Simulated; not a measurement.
# Bilayer T-PbI2: surface electronic structure

Aim: the bands that angle-resolved photoemission would see on bilayer T-PbI2, and the vacuum level. Spin–orbit coupling is left out of the bands unless a step names it.

Program: an electronic-structure code. Level of theory: DFT, PBEsol, plane-wave PAW, default files, scalar-relativistic. Results are calculated unless marked as measured.

### 1. Set-up

The cell holds 6 atoms: 4 I and 2 Pb. Its edges and angles: a = 4.555 Å, b = 4.555 Å, c = 25.675 Å, α = 90.0°, β = 90.0°, γ = 120.0°. It derives from PbI2. How the cell was made: sheets cut from a layered crystal; 2 sheets; fields of 0 to 0.4 V/Å follow. Regions: L1, 1 atom (1 I); L2, 1 atom (1 Pb); L3, 1 atom (1 I); mid, 1 atom (1 I); rest, 2 atoms (1 Pb and 1 I). Vacuum lies along c.

### 2. Relaxing the atoms

Levels and vacuum steps follow bond lengths, so the atoms are relaxed first. A dispersion term is on, which sets the spacing of the sheets.

The input, input.yaml:

```yaml
crystal:
  lattice:
    - [4.555, 0.0, 0.0]
    - [-2.2775, 3.944745714, 0.0]
    - [0.0, 0.0, 25.67481]
  atoms:
    - { symbol: I, position: [0.333333333, 0.666666667, 0.707884888] }
    - { symbol: Pb, position: [0.0, 0.0, 0.635872476] }
    - { symbol: I, position: [0.666666667, 0.333333333, 0.563860064] }
    - { symbol: I, position: [0.333333333, 0.666666667, 0.436139936] }
    - { symbol: Pb, position: [0.0, 0.0, 0.364127524] }
    - { symbol: I, position: [0.666666667, 0.333333333, 0.292115112] }
kpoints:
  mp_grid: { grid: [6, 6, 1] }
scf:
  occupations: { method: fermi_dirac, width: 0.02 }
  n_extra_bands: 8
hamiltonian:
  xc: pbesol
  pseudopotentials: { kind: paw }
  dispersion: d3bj
output:
  forces: true
  write_potential: true
  volumetric_format: []
relax:
  f_tol: 0.03
  max_steps: 45
```

On the command line:

```bash
> dft run input.yaml --threads 4 --pin off --max-ram 11264MiB --backend cpu --events-out ev --progress --plain --runs-dir out
```

Numbers of over 12 decimals in the logs are rounded to 6 here.

The program printed:

```text
scf.n_extra_bands = 8 over 48 filled bands (N_el = 96.0): the run solves 56 bands
Engine: dft, aarch64-unknown-linux-gnu
Pseudopotentials: kind: paw
Pseudopotential: I, paw, valence charge 17, recommended cutoff 420 eV (normal), I.paw
Pseudopotential: Pb, paw, valence charge 14, recommended cutoff 420 eV (normal), Pb.paw
Functional definition: PBEsol
  exchange = pbesol_x
  correlation = pbesol_c
Crystal: 6 atoms, lattice volume = 461.333 Å³
Basis set: ecut = 420 eV, 9043 PW (Γ), exchange–correlation on 64×64×360 points (8 copies of the dense FFT grid, shifted against one another)
Bands: 56, of which v1, the nominal top of the filled ones, is band 48 counted from 1 (47 counted from 0)
Symmetry: 12 space group operations
Space group: P-3m1 (ITA 164), of the structure as read, at distance tolerance 7.7e-5 Å
k-points: 7 of 36
Non-local potential: I, projectors of the file, l = 0: 2, l = 1: 2, l = 2: 2, l = 3: 2
Non-local potential: Pb, projectors of the file, l = 0: 2, l = 1: 2, l = 2: 2, l = 3: 2
PAW form: soft (Blöchl's): semilocal exchange-correlation on the pseudo side does not see the compensation charge
PAW frozen core: I, regenerated for the run's functional, and the local potential with it (the file was generated under x = pbe(κ = 0.804, μ = 0.219515), c = pbe(β = 0.066725))
PAW frozen core: Pb, regenerated for the run's functional, and the local potential with it (the file was generated under x = pbe(κ = 0.804, μ = 0.219515), c = pbe(β = 0.066725))
PAW one-centre angular grid: I, 590 points (default); XC on 64 Gauss nodes
PAW one-centre angular grid: Pb, 590 points (default); XC on 64 Gauss nodes
Initial density: superposition of atomic densities (neutral atoms: chi_scale 0, normalization atom), corrected by the library's trained network
Initial wavefunctions: pseudopotential atomic-orbital guess
Functional: x = pbesol(κ = 0.804, μ = 0.123457), c = pbesol(β = 0.046)
SCF iter   1: F=—  HF=-53244.165930 eV  |F-HF|=—  |Δ(HF+E_count)|=         —  Δρ=1.51e-3  dr2=3.35e-2  ethr=1.77e-3  ⟨swp⟩=11.9  Hψ=1947  notcnv=0
preconditioner: auto → Resta (q_TF=auto, 2.100 Å⁻¹)  ε∞=2.0  [insulator: Δε(μ)=2.304 eV  Ē_g=12.725 eV  σ=0.020 eV  W_gap=1.00  n_scr=82 (ndim 8)  ℏωp=12.9 eV  f_vac=0.475  D(μ)=0.00/eV (n_scr^D=0)  ε∞_Penn≈2.0  vacuum switching on, ρ_ref=1.2e-2 e/Å³]
SCF iter   2: F=—  HF=-53244.160800 eV  |F-HF|=—  |Δ(HF+E_count)|=   5.13e-3  Δρ=9.51e-4  dr2=1.37e-2  ethr=3.49e-5  ⟨swp⟩=3.9  Hψ=653  notcnv=0  defer=14
SCF iter   3: F=—  HF=-53244.160354 eV  |F-HF|=—  |Δ(HF+E_count)|=   4.46e-4  Δρ=5.23e-4  dr2=5.94e-3  ethr=1.43e-5  ⟨swp⟩=3.0  Hψ=523  notcnv=0  defer=14
SCF iter   4: F=—  HF=-53244.160006 eV  |F-HF|=—  |Δ(HF+E_count)|=   3.48e-4  Δρ=2.28e-4  dr2=3.22e-4  ethr=6.18e-6  ⟨swp⟩=2.0  Hψ=429  notcnv=0  defer=14
SCF iter   5: F=—  HF=-53244.160162 eV  |F-HF|=—  |Δ(HF+E_count)|=   1.56e-4  Δρ=7.21e-5  dr2=2.58e-5  ethr=3.36e-7  ⟨swp⟩=2.0  Hψ=462  notcnv=0  defer=14
SCF iter   6: F=-53244.160189 eV  HF=-53244.160189 eV  |F-HF|=7.84e-7  |Δ(HF+E_count)|=   2.64e-5  Δρ=1.13e-5  dr2=9.09e-7  ethr=2.34e-8  ⟨swp⟩=11.0  Hψ=3444  notcnv=0
SCF 1 converged in 6 iterations: F = -53244.160189 eV  dr2 = 9.09e-7
  greatest PAW one-centre occupation: 0.999 electrons in one spin orbital (limit 2), on the I atom at site 3 (counted from 0), in its partial waves of l = 2
relax step   1: F+E_penalty+E_count = -53244.16018942 eV  Δ(F+E_penalty+E_count) = +0.000e0 eV  max|allowed force component| = 4.862e-2 eV/Å  Δτ_max = 0.0000 Å  (6 SCF iters, dr2 threshold 2.25e-5 eV, accepted)
Initial density: handed on by an earlier stage of this run
Initial wavefunctions: those handed on with the density
iter 1 solved again at ethr=4.94e-5 eV; its pass at ethr=3.10e-3 eV (dr2=4.74e-2 eV) is discarded
SCF iter   1: F=—  HF=-53244.185000 eV  |F-HF|=—  |Δ(HF+E_count)|=         —  Δρ=4.08e-3  dr2=4.67e-2  ethr=4.94e-5  ⟨swp⟩=2.1  Hψ=1662  notcnv=0  defer=13
preconditioner: auto → Resta (q_TF=auto, 2.100 Å⁻¹)  ε∞=2.0  [insulator: Δε(μ)=2.205 eV  Ē_g=12.740 eV  σ=0.020 eV  W_gap=1.00  n_scr=82 (ndim 8)  ℏωp=12.9 eV  f_vac=0.487  D(μ)=0.00/eV (n_scr^D=0)  ε∞_Penn≈2.0  vacuum switching on, ρ_ref=1.2e-2 e/Å³]
SCF iter   2: F=—  HF=-53244.182342 eV  |F-HF|=—  |Δ(HF+E_count)|=   2.66e-3  Δρ=2.12e-3  dr2=1.24e-2  ethr=4.87e-5  ⟨swp⟩=3.0  Hψ=647  notcnv=0  defer=13
SCF iter   3: F=—  HF=-53244.185976 eV  |F-HF|=—  |Δ(HF+E_count)|=   3.63e-3  Δρ=6.78e-4  dr2=1.59e-2  ethr=1.29e-5  ⟨swp⟩=3.1  Hψ=542  notcnv=0  defer=13
SCF iter   4: F=—  HF=-53244.184501 eV  |F-HF|=—  |Δ(HF+E_count)|=   1.48e-3  Δρ=3.35e-4  dr2=1.19e-3  ethr=1.29e-5  ⟨swp⟩=3.0  Hψ=516  notcnv=0  defer=13
SCF iter   5: F=—  HF=-53244.184510 eV  |F-HF|=—  |Δ(HF+E_count)|=   9.14e-6  Δρ=8.02e-5  dr2=3.64e-5  ethr=1.24e-6  ⟨swp⟩=1.9  Hψ=417  notcnv=0  defer=13
SCF iter   6: F=—  HF=-53244.184632 eV  |F-HF|=—  |Δ(HF+E_count)|=   1.22e-4  Δρ=2.48e-5  dr2=2.91e-6  ethr=3.79e-8  ⟨swp⟩=2.0  Hψ=512  notcnv=0  defer=13
SCF iter   7: F=—  HF=-53244.184633 eV  |F-HF|=—  |Δ(HF+E_count)|=   9.93e-7  Δρ=6.37e-6  dr2=1.10e-7  ethr=3.04e-9  ⟨swp⟩=2.0  Hψ=575  notcnv=0  defer=13
SCF iter   8: F=-53244.184633 eV  HF=-53244.184633 eV  |F-HF|=6.33e-9  |Δ(HF+E_count)|=   1.91e-7  Δρ=1.43e-6  dr2=8.08e-9  ethr=1.04e-10  ⟨swp⟩=9.4  Hψ=2591  notcnv=0
SCF 2 converged in 8 iterations: F = -53244.184633 eV  dr2 = 8.08e-9
relax step   2: F+E_penalty+E_count = -53244.18463343 eV  Δ(F+E_penalty+E_count) = -2.444e-2 eV  max|allowed force component| = 8.198e-2 eV/Å  Δτ_max = 0.1928 Å  (8 SCF iters, accepted)
SCF iter   1: F=—  HF=-53244.186510 eV  |F-HF|=—  |Δ(HF+E_count)|=         —  Δρ=4.71e-4  dr2=2.35e-3  ethr=5.54e-6  ⟨swp⟩=5.3  Hψ=1027  notcnv=0  defer=13
preconditioner: auto → Resta (q_TF=auto, 2.100 Å⁻¹)  ε∞=2.0  [insulator: Δε(μ)=2.207 eV  Ē_g=12.774 eV  σ=0.020 eV  W_gap=1.00  n_scr=82 (ndim 8)  ℏωp=12.9 eV  f_vac=0.488  D(μ)=0.00/eV (n_scr^D=0)  ε∞_Penn≈2.0  vacuum switching on, ρ_ref=1.2e-2 e/Å³]
SCF iter   2: F=—  HF=-53244.186183 eV  |F-HF|=—  |Δ(HF+E_count)|=   3.27e-4  Δρ=2.86e-4  dr2=1.08e-3  ethr=2.45e-6  ⟨swp⟩=2.9  Hψ=585  notcnv=0  defer=13
SCF iter   3: F=—  HF=-53244.186076 eV  |F-HF|=—  |Δ(HF+E_count)|=   1.07e-4  Δρ=1.58e-4  dr2=2.23e-4  ethr=1.13e-6  ⟨swp⟩=2.0  Hψ=441  notcnv=0  defer=13
SCF iter   4: F=—  HF=-53244.186055 eV  |F-HF|=—  |Δ(HF+E_count)|=   2.09e-5  Δρ=8.31e-5  dr2=2.53e-5  ethr=2.32e-7  ⟨swp⟩=1.7  Hψ=398  notcnv=0  defer=13
SCF iter   5: F=—  HF=-53244.186177 eV  |F-HF|=—  |Δ(HF+E_count)|=   1.22e-4  Δρ=1.97e-5  dr2=1.63e-6  ethr=2.63e-8  ⟨swp⟩=2.0  Hψ=458  notcnv=0  defer=13
SCF iter   6: F=-53244.186177 eV  HF=-53244.186177 eV  |F-HF|=6.75e-8  |Δ(HF+E_count)|=   5.60e-7  Δρ=3.94e-6  dr2=6.86e-8  ethr=1.04e-10  ⟨swp⟩=8.0  Hψ=2853  notcnv=0
SCF 3 converged in 6 iterations: F = -53244.186177 eV  dr2 = 6.86e-8
relax step   3: F+E_penalty+E_count = -53244.18617735 eV  Δ(F+E_penalty+E_count) = -1.544e-3 eV  max|allowed force component| = 3.285e-2 eV/Å  Δτ_max = 0.0283 Å  (6 SCF iters, accepted)
SCF iter   1: F=—  HF=-53244.186538 eV  |F-HF|=—  |Δ(HF+E_count)|=         —  Δρ=2.39e-4  dr2=4.64e-4  ethr=6.67e-6  ⟨swp⟩=4.1  Hψ=872  notcnv=0  defer=13
preconditioner: auto → Resta (q_TF=auto, 2.100 Å⁻¹)  ε∞=2.0  [insulator: Δε(μ)=2.222 eV  Ē_g=12.759 eV  σ=0.020 eV  W_gap=1.00  n_scr=82 (ndim 8)  ℏωp=12.9 eV  f_vac=0.487  D(μ)=0.00/eV (n_scr^D=0)  ε∞_Penn≈2.0  vacuum switching on, ρ_ref=1.2e-2 e/Å³]
SCF iter   2: F=—  HF=-53244.186489 eV  |F-HF|=—  |Δ(HF+E_count)|=   4.94e-5  Δρ=1.52e-4  dr2=2.60e-4  ethr=4.83e-7  ⟨swp⟩=2.0  Hψ=651  notcnv=0  defer=13
SCF iter   3: F=—  HF=-53244.186466 eV  |F-HF|=—  |Δ(HF+E_count)|=   2.30e-5  Δρ=8.37e-5  dr2=5.28e-5  ethr=2.71e-7  ⟨swp⟩=2.0  Hψ=441  notcnv=0  defer=13
SCF iter   4: F=—  HF=-53244.186581 eV  |F-HF|=—  |Δ(HF+E_count)|=   1.16e-4  Δρ=4.16e-5  dr2=6.90e-6  ethr=5.50e-8  ⟨swp⟩=1.7  Hψ=393  notcnv=0  defer=13
SCF iter   5: F=—  HF=-53244.186582 eV  |F-HF|=—  |Δ(HF+E_count)|=   4.34e-7  Δρ=9.46e-6  dr2=4.04e-7  ethr=7.19e-9  ⟨swp⟩=2.0  Hψ=444  notcnv=0  defer=13
SCF iter   6: F=-53244.186582 eV  HF=-53244.186582 eV  |F-HF|=1.95e-8  |Δ(HF+E_count)|=   1.66e-7  Δρ=2.12e-6  dr2=1.61e-8  ethr=1.04e-10  ⟨swp⟩=10.0  Hψ=2646  notcnv=0
SCF 4 converged in 6 iterations: F = -53244.186582 eV  dr2 = 1.61e-8
relax step   4: F+E_penalty+E_count = -53244.18658204 eV  Δ(F+E_penalty+E_count) = -4.047e-4 eV  max|allowed force component| = 4.384e-4 eV/Å  Δτ_max = 0.0147 Å  (6 SCF iters, accepted)
NSCF: frozen V_eff on 7 k-points
the band table was solved once a step of the walk had ended and its energy, with any forces and stress, was formed, with the checks that follow a solve (2110 applications of the Hamiltonian). They found nothing against the state; the energy, forces and stress were not computed again (output.eigenvalues in the input reference)
WARN: The output density's exchange-correlation potential varies sharply where the density is thin. Do not read a vacuum level from v_tot or v_xc, or from such a field of the output density. On a cell that repeats whose density bears no net charge and no dipole along the vacuum's axis use v_es (v_loc + v_h of the components); under efield.dipole_correction with no amplitude use v_es + v_field, which holds any externa [...]
SCF converged after 6 iterations
Free energy (F): -53244.186582 eV
Harris-Foulkes:  -53244.186582 eV  (|F-HF|=1.95e-8)
Internal energy: -53244.186582 eV  (E = F + TS)
E sigma→0 (E₀):  -53244.186582 eV
Fermi energy:    0.980276 eV
--- Per-component energies (eV) ---
  E_band       = -2240.423790
  E_kinetic    = 1330.321456
  E_local      = -61210.206167  (includes V_loc(G=0)·N_el)
  E_nonlocal   = 348.011367
  E_hartree    = 30198.772702
  E_xc         = -946.679675
  E_vxc        = -778.526482  (∫ρ·V_xc dr)
  E_paw        = -39451.079448  (= ΣΔE_a)
  E_vpaw       = -2327.567294  (= ΣTr[D̂ρ^β])
  E_aug_tail   = 0.000078  (compensation charges beyond the density's cutoff)
  E_ewald      = 16486.435738
  E_disp       = -1.535433  (pairwise vdW)
  E_core_change = 1.772801  (= ΣΔE_core)
  E_smearing   = -0.000000  (= −TS)
  E_closure    = 0.000000  (closes the sum)
  Σ components = -53244.186582   (vs F -53244.186582, Δ=0.00e0)
--- Forces (eV/Å), atoms counted from 1 ---
  atom   1  I     -0.00000000    -0.00000000    -0.00040345
  atom   2  Pb     0.00000000     0.00000000     0.00043843
  atom   3  I      0.00000000     0.00000000    -0.00007994
  atom   4  I      0.00000000    -0.00000000     0.00007994
  atom   5  Pb     0.00000000     0.00000000    -0.00043843
  atom   6  I      0.00000000     0.00000000     0.00040345
  max |Σ_I F_I| component: 0.00e0 eV/Å
--- Band table (eV; the first three rows and the last of 7) ---
  k-point 0: bands = [... 44 lower, -0.8714, -0.8422, -0.8422, -0.1344, 2.0842, 2.2497, 3.0789, 3.0789, ... 4 higher]
  k-point 1: bands = [... 44 lower, -0.8063, -0.7820, -0.3660, -0.1867, 2.5936, 2.8182, 3.2052, 3.3322, ... 4 higher]
  k-point 2: bands = [... 44 lower, -1.0908, -0.8268, -0.6523, -0.3856, 2.7968, 3.1043, 3.6415, 3.8320, ... 4 higher]
  k-point 6: bands = [... 44 lower, -0.9160, -0.9160, -0.6555, -0.1745, 3.4936, 3.4936, 4.0855, 4.0855, ... 4 higher]
--- Relaxed structure (4 steps of the walk, 4 accepted, 0 SCFs on fresh bases) ---
  F+E_penalty+E_count = -53244.18658204 eV   max|allowed force component| = 4.384e-4 eV/Å
  atoms:
    - { symbol: I, position: [0.333333, 0.666667, 0.699844] }
    - { symbol: Pb, position: [-5.4381641711199825e-18, 0, 0.628347] }
    - { symbol: I, position: [0.666667, 0.333333, 0.557180] }
    - { symbol: I, position: [0.333333, 0.666667, 0.442820] }
    - { symbol: Pb, position: [5.4381641711199825e-18, 0, 0.371653] }
    - { symbol: I, position: [0.666667, 0.333333, 0.300156] }
```

The job ended after 10 s (4 threads of Arm Neoverse V1, shared host; peak memory 0.98 GiB; 39 s of CPU time).

Relaxation path:

```
step  energy less that of the first step (eV)  largest force component (eV/Å)
   1                                   0.0000                          0.0486
   2                                  -0.0244                          0.0820
   3                                  -0.0260                          0.0328
   4                                  -0.0264                          0.0004
```

Forces are held to the 12 operations that the run works with; a distortion that breaks them can't arise in this run.

The atoms that moved most (Å):

```
atom     dx     dy      dz  length
  I6  0.000  0.000   0.206   0.206
  I1  0.000  0.000  -0.206   0.206
 Pb5  0.000  0.000   0.193   0.193
 Pb2  0.000  0.000  -0.193   0.193
  I3  0.000  0.000  -0.171   0.171
  I4  0.000  0.000   0.171   0.171
```

Final coordinates:

```cif
data_structure
_symmetry_space_group_name_H-M 'P 1'
_symmetry_Int_Tables_number 1
_cell_length_a 4.5550
_cell_length_b 4.5550
_cell_length_c 25.6748
_cell_angle_alpha 90.000
_cell_angle_beta 90.000
_cell_angle_gamma 120.000
_cell_volume 461.33
loop_
_atom_site_label
_atom_site_type_symbol
_atom_site_fract_x
_atom_site_fract_y
_atom_site_fract_z
_atom_site_occupancy
I1 I 0.33333 0.66667 0.69984 1
Pb2 Pb 0.00000 0.00000 0.62835 1
I3 I 0.66667 0.33333 0.55718 1
I4 I 0.33333 0.66667 0.44282 1
Pb5 Pb 0.00000 0.00000 0.37165 1
I6 I 0.66667 0.33333 0.30016 1
```

Numbers from this step:

* free energy: -53244.1866 eV
* Fermi energy: 0.9803 eV
* symmetry operations: 12
* gap on the k-mesh: 2.219 eV
* ionisation potential, upper face: 6.204 eV
* upper vacuum level less the lowest empty level (Kohn–Sham affinity): 3.985 eV
* ionisation potential, lower face: 6.204 eV

The relaxation ends 4.4 meV an atom lower, with a largest force component of 4.4e-4 eV/Å.

### 3. Bands by layer

This is the main run. States are solved along the surface zone's path and weighed by where they lie along the normal, since photoemission sees the top layers.

The input, input.yaml:

```yaml
crystal:
  lattice:
    - [4.5549999999, 0.0, 0.0]
    - [-2.2774999999, 3.9447457141, 0.0]
    - [0.0, 0.0, 25.67481]
  atoms:
    - { symbol: I, position: [0.3333333333, 0.6666666667, 0.6998438767] }
    - { symbol: Pb, position: [0.0, 0.0, 0.6283466554] }
    - { symbol: I, position: [0.6666666667, 0.3333333333, 0.5571804308] }
    - { symbol: I, position: [0.3333333333, 0.6666666667, 0.4428195692] }
    - { symbol: Pb, position: [0.0, 0.0, 0.3716533446] }
    - { symbol: I, position: [0.6666666667, 0.3333333333, 0.3001561233] }
kpoints:
  mp_grid: { grid: [6, 6, 1] }
scf:
  occupations: { method: fermi_dirac, width: 0.02 }
  n_extra_bands: 14
hamiltonian:
  xc: pbesol
  pseudopotentials: { kind: paw }
output:
  forces: true
  write_potential: true
  volumetric_format: []
  dos:
    projected: true
    de: 0.05
    e_range: [-30, 12]
    method: { smearing: { sigma: 0.12, scheme: gaussian } }
  eigenstates:
    kpoints:
      - [0.33333333, 0.33333333, 0.0]
      - [0.31666667, 0.31666667, 0.0]
      - [0.3, 0.3, 0.0]
      - [0.28333333, 0.28333333, 0.0]
      - [0.26666667, 0.26666667, 0.0]
      - [0.25, 0.25, 0.0]
      # [... 40 more points ...]
      - [0.36666667, 0.26666667, 0.0]
      - [0.35, 0.3, 0.0]
    e_range: [-8.0, 6.0]
    unfold:
      supercell_matrix: [[1, 0, 0], [0, 1, 0], [0, 0, 1]]
      layers:
        axis: 3
        edges: [0.144361, 0.407237, 0.407337, 0.592663, 0.592763, 0.855639]
```

The program printed:

```text
[...]
Crystal: 6 atoms, lattice volume = 461.333 Å³
Basis set: ecut = 420 eV, 9043 PW (Γ), exchange–correlation on 64×64×360 points (8 copies of the dense FFT grid, shifted against one another)
Bands: 62, of which v1, the nominal top of the filled ones, is band 48 counted from 1 (47 counted from 0)
Symmetry: 12 space group operations
[...]
k-points: 7 of 36
[...]
SCF iter   1: F=—  HF=-53242.655273 eV  |F-HF|=—  |Δ(HF+E_count)|=         —  Δρ=1.52e-3  dr2=3.39e-2  ethr=1.77e-3  ⟨swp⟩=10.1  Hψ=2273  notcnv=0  defer=10
[...]
SCF iter   8: F=-53242.651149 eV  HF=-53242.651149 eV  |F-HF|=2.05e-8  |Δ(HF+E_count)|=   2.08e-7  Δρ=1.69e-6  dr2=1.26e-8  ethr=1.04e-10  ⟨swp⟩=22.1  Hψ=4049  notcnv=0
SCF 1 converged in 8 iterations: F = -53242.651149 eV  dr2 = 1.26e-8
[...]
NSCF: frozen V_eff on 48 k-points
[...]
SCF converged after 8 iterations
Free energy (F): -53242.651149 eV
[...]
Internal energy: -53242.651149 eV  (E = F + TS)
E sigma→0 (E₀):  -53242.651149 eV
Fermi energy:    0.980318 eV
[...]
--- Forces (eV/Å), atoms counted from 1 ---
  atom   1  I     -0.00000000    -0.00000000     0.06213494
  atom   2  Pb     0.00000000     0.00000000     0.05470332
  atom   3  I      0.00000000     0.00000000     0.02381357
  atom   4  I      0.00000000    -0.00000000    -0.02381357
  atom   5  Pb    -0.00000000    -0.00000000    -0.05470332
  atom   6  I     -0.00000000     0.00000000    -0.06213494
  max |Σ_I F_I| component: 1.39e-17 eV/Å
--- Band table (eV; the first three rows and the last of 7) ---
  k-point 0: bands = [... 44 lower, -0.8714, -0.8422, -0.8422, -0.1344, 2.0842, 2.2497, 3.0790, 3.0790, ... 10 higher]
  k-point 1: bands = [... 44 lower, -0.8063, -0.7820, -0.3659, -0.1866, 2.5936, 2.8182, 3.2052, 3.3322, ... 10 higher]
  k-point 2: bands = [... 44 lower, -1.0908, -0.8268, -0.6523, -0.3856, 2.7968, 3.1044, 3.6415, 3.8320, ... 10 higher]
  k-point 6: bands = [... 44 lower, -0.9159, -0.9159, -0.6555, -0.1745, 3.4936, 3.4936, 4.0855, 4.0855, ... 10 higher]
```

Elapsed: 23 s, on 4 threads; peak memory 1.4 GiB; 88 s of CPU time.

This step gave:

| Item | Value |
| --- | --- |
| free energy | -53242.6511 eV |
| zero of energy | valence-band maximum |
| share of occupied states in no projected shell | 0.0031 of the occupied states in the window |
| ionisation potential, upper face | 6.203 eV |
| ionisation potential, lower face | 6.203 eV |

A(k,E), total over k along the path and E. Zero: valence-band maximum.

Values in eV⁻¹, 12 rows by 16 columns, each cell a mean:
```
0.5 0.6 0.7 0.8 0.8 1.2 1.5 1.3 1.0 1.1 1.4 1.6 1.7 1.5 1.0 0.5
3.3 3.2 2.7 2.0 1.1 0.6 0.5 0.5 0.8 1.8 2.6 2.8 2.8 2.8 3.1 3.3
1.6 1.8 2.4 3.1 3.8 3.5 3.2 3.3 3.7 3.0 2.4 2.2 2.2 2.2 1.9 1.6
0.2 0.2 0.3 0.4 0.6 1.5 1.8 1.7 1.1 0.7 0.5 0.4 0.4 0.3 0.2 0.2
0.2 0.2 0.2 0.3 0.3 0.4 0.4 0.4 0.3 0.3 0.2 0.2 0.2 0.2 0.2 0.2
1.3 1.4 1.6 1.8 1.9 1.9 1.6 1.7 1.9 1.6 1.3 1.0 0.9 1.1 1.4 1.3
3.2 3.1 3.2 3.8 4.5 6.0 7.3 6.8 5.2 4.3 4.1 4.2 4.1 3.9 3.3 3.2
2.5 3.0 3.5 3.7 3.7 2.6 1.7 2.1 3.3 3.9 3.6 3.5 3.6 3.4 2.9 2.5
3.5 3.0 2.3 1.5 0.6 0.3 0.2 0.3 0.4 1.0 1.7 1.9 1.9 2.2 2.9 3.5
0.3 0.3 0.2 0.2 0.1 0.1 0.1 0.1 0.1 0.2 0.2 0.3 0.4 0.4 0.3 0.3
0.1 0.1 0.1 0.1 0.1 0.1 0.1 0.1 0.1 0.1 0.1 0.1 0.1 0.1 0.1 0.1
0.1 0.1 0.0 0.0 0.2 0.5 0.7 0.6 0.4 0.1 0.0 0.0 0.0 0.1 0.1 0.1
```
Columns: k along the path (Å⁻¹) from 0 to 2.18; rows upwards: E (eV) from -6.58 to 5.83.

(Part 1 of 4 ends here.)

[Logs are printed without paths, hosts, clocks, repeated set-up lines and the standing remarks that a program may print on its own settings, such as how far it seeks lower states.]

[Hosts, paths, dates, database ids (printed as entryN), source tags and the programs' standing remarks are cut or masked in the printed files.]

[Maps of the electrostatic potential energy from the program leave out the sawtooth potential of an applied field or a dipole correction, so their vacuum need not be flat; work functions include it.]
